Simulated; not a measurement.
# Si24O47 (V_O): charge-transition level (+1/0) of V_O above the valence top against share of exact exchange, fitted and tested on a withheld row

System: Si24O47 (V_O), 24 Si and 47 O in the cell. Cell as run: a = 9.897, b = 9.897, c = 10.883 Å, angles 90.0, 90.0, 120.0°, 71 atoms. From the study “V_O in SiO2 (P3_121) against the share of exact exchange”.

Method: plane-wave PAW DFT; relaxations with PBEsol, then single points with PBEsol and HSE06 form with several shares of exact exchange, on supercells at fixed charge in a uniform background. Settings shared by all rows: PAW set soft 1. The atoms were held at the semilocal structure, so a distortion that exact exchange would bring is missing. Only the charges 0 and +1 were run, each from one start, so (+1/0) need not be a change between stable states.

One row a share; atoms held at the PBEsol structures; one point at (¼, ¼, ¼).

The table, with one value held back:

```csv
share of exact exchange,charge-transition level (+1/0) of V_O above the valence top (eV)
0.1,?
0.2,1.296
0.25,1.526
0.3,1.758
0.4,2.232
```

**Question.** Choose a law, fit it, and give the withheld charge-transition level (+1/0) of V_O above the valence top (share of exact exchange = 0.1).

**Law.** With the atoms held, the exchange term enters the Hamiltonian in proportion to its share α and the orbitals change little, so a charge-transition level of a localised state, formed from total energies and counted from the valence top, moves nearly on a straight line in α. In symbols, E = c0 + c1 α, with charge-transition level (+1/0) of V_O above the valence top in eV.

**Fit.** Least squares on 4 rows: the means are 0.2875 for α and 1.703 for the value; the sums about the means are Sxx = 0.021875 and Sxy = 0.10245. So c1 = Sxy/Sxx = 4.68343 and c0 = 1.703 − c1 × 0.2875 = 0.35651.

```csv
share of exact exchange,α,computed,fit,computed − fit
0.2,0.2,1.296,1.2932,0.0028
0.25,0.25,1.526,1.5274,-0.0014
0.3,0.3,1.758,1.7615,-0.0035
0.4,0.4,2.232,2.2299,0.0021
```

The slope is 0.468 eV for each 0.1 of exact exchange.

**Prediction.** At share of exact exchange = 0.1, α = 0.1, so the law predicts 0.8249 eV. The computed value is 0.847 eV, 0.0221 above the prediction (2.7 % of it). The row lies beyond the fitted rows, so this is an extrapolation. The miss is 8.6 times the rms residual of the fit, 0.0026.

So the prediction fails: the law follows the fitted rows but not this one.

Wall times in the study that this comes from, which may hold more runs than are used here, on shared hosts:

| run | level | formula | atoms | charge | k-mesh | cutoff | hardware | runs | wall time |
| --- | --- | --- | --- | --- | --- | --- | --- | --- | --- |
| SCF, from a saved state | HSE06-type hybrid | Si24O47 | 71 | 0 | 1×1×1 | 420 eV | 1 × NVIDIA GB200 (shared by up to 2 runs) with 32 threads of Arm Neoverse V2 | 3 | 6.5 to 7.6 s each |
| SCF and fields at the nuclei, from a saved state | HSE06-type hybrid, spin-polarised | Si24O47 | 71 | +1 | 1×1×1 | 420 eV | 1 × NVIDIA GB200 (shared by up to 2 runs) with 32 threads of Arm Neoverse V2 | 3 | 14 to 15 s each |
| SCF and bands | HSE06-type hybrid | SiO2 | 18 | 0 | 2×2×1 | 420 eV | 1 × NVIDIA GB200 (shared by up to 2 runs) with 32 threads of Arm Neoverse V2 | 3 | 5.7 to 6.2 min each |
| place-levels (post-processing) | HSE06-type hybrid | Si24O47 | 71 | 0 | – | – | 32 threads of Arm Neoverse V2 | 1 | 0.12 s |

Each time is that of one step. Some steps read the files of earlier runs, which need not all be listed here.

[Logs are printed without paths, hosts, clocks, repeated set-up lines and the standing remarks that a program may print on its own settings, such as how far it seeks lower states.]

[Hosts, paths, dates, database ids (printed as entryN), source tags and the programs' standing remarks are cut or masked in the printed files.]
